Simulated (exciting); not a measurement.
Consider BiF3, space group Fm-3m.

```xyz
4
Lattice="0.0000 2.8916 2.8916 2.8916 0.0000 2.8916 2.8916 2.8916 0.0000" Properties=species:S:1:pos:R:3 pbc="T T T"
Bi    0.0000    0.0000    0.0000
F     4.3374    4.3374    4.3374
F     1.4458    1.4458    1.4458
F     2.8916    2.8916    2.8916
```

Absorber: atom 1, with 8 F at 2.50 Å and 6 F at 2.89 Å (cube and octahedron, as in bcc, site symmetry m-3m). Method: exciting, all-electron LAPW+lo, LDA, exchange and screened direct term (singlet BSE), 4×4×4 shifted k points, 19 conduction bands, |G+q| up to 3 bohr⁻¹ (2 in the exchange term), full RPA screening with nempty = 41, Lorentzian half width 2.99 eV.

Predict the Bi L₃ near-edge structure at this level.

Bound core exciton? No bright one: the first bright state (over 5 % of the brightest) lies at 7.95 eV from the Kohn–Sham onset and at 7.89 eV from the lowest bare transition of its own mesh; weaker or dark states reach down to -1.94 eV. Maxima (height): 9.4 eV (1.00).

Energy from the Kohn–Sham onset, core level to the lowest empty state found on the meshes used; Im ε in relative units:

```csv
E (eV),Im ε
-12.0,0.03
-11.5,0.03
-11.0,0.03
-10.5,0.03
-10.0,0.03
-9.5,0.04
-9.0,0.04
-8.5,0.04
-8.0,0.04
-7.5,0.04
-7.0,0.05
-6.5,0.05
-6.0,0.05
-5.5,0.06
-5.0,0.06
-4.5,0.06
-4.0,0.07
-3.5,0.07
-3.0,0.08
-2.5,0.08
-2.0,0.09
-1.5,0.10
-1.0,0.11
-0.5,0.12
0.0,0.13
0.5,0.14
1.0,0.16
1.5,0.17
2.0,0.19
2.5,0.21
3.0,0.24
3.5,0.27
4.0,0.31
4.5,0.36
5.0,0.41
5.5,0.48
6.0,0.56
6.5,0.64
7.0,0.74
7.5,0.83
8.0,0.90
8.5,0.96
9.0,0.99
9.5,1.00
10.0,0.99
10.5,0.96
11.0,0.93
11.5,0.89
12.0,0.85
12.5,0.82
13.0,0.78
13.5,0.76
14.0,0.73
14.5,0.71
15.0,0.69
15.5,0.66
16.0,0.64
16.5,0.61
17.0,0.58
17.5,0.55
18.0,0.51
```

With 64 k points the binding energies are rough, and fine structure above the first lines is partly noise of the mesh. The kernel cutoff is low for a compact core orbital, so the effect of exchange is a lower bound. The zero comes from the unshifted 4×4×4 ground-state mesh; it is exact only where the band minimum lies on that mesh. The conduction states carry no spin here, so the exchange coupling to the spinor core hole is only partly held. This core level is treated alone, with no coupling to its spin–orbit partner. The structure is a published determination, not relaxed.

Measured cost of this study's runs, whether or not they are used above (exciting, LDA, LAPW, BiF3, 4 atoms, k-mesh 4×4×4), all on 2 MPI ranks of Arm Neoverse V1, shared host:

| run | empty bands | runs | wall time |
| --- | --- | --- | --- |
| SCF | – | 2 | 26 to 27 s each |
| core-level BSE | 19 | 1 | 24 min |

Each time is that of one step. Some steps read the files of earlier runs, which need not all be listed here.

[Banner, clock and machine lines of the logs are left out without a mark of their own.]

[Logs are printed without paths, hosts, clocks, repeated set-up lines and the standing remarks that a program may print on its own settings, such as how far it seeks lower states.]

[Hosts, paths, dates, database ids (printed as entryN), source tags and the programs' standing remarks are cut or masked in the printed files.]
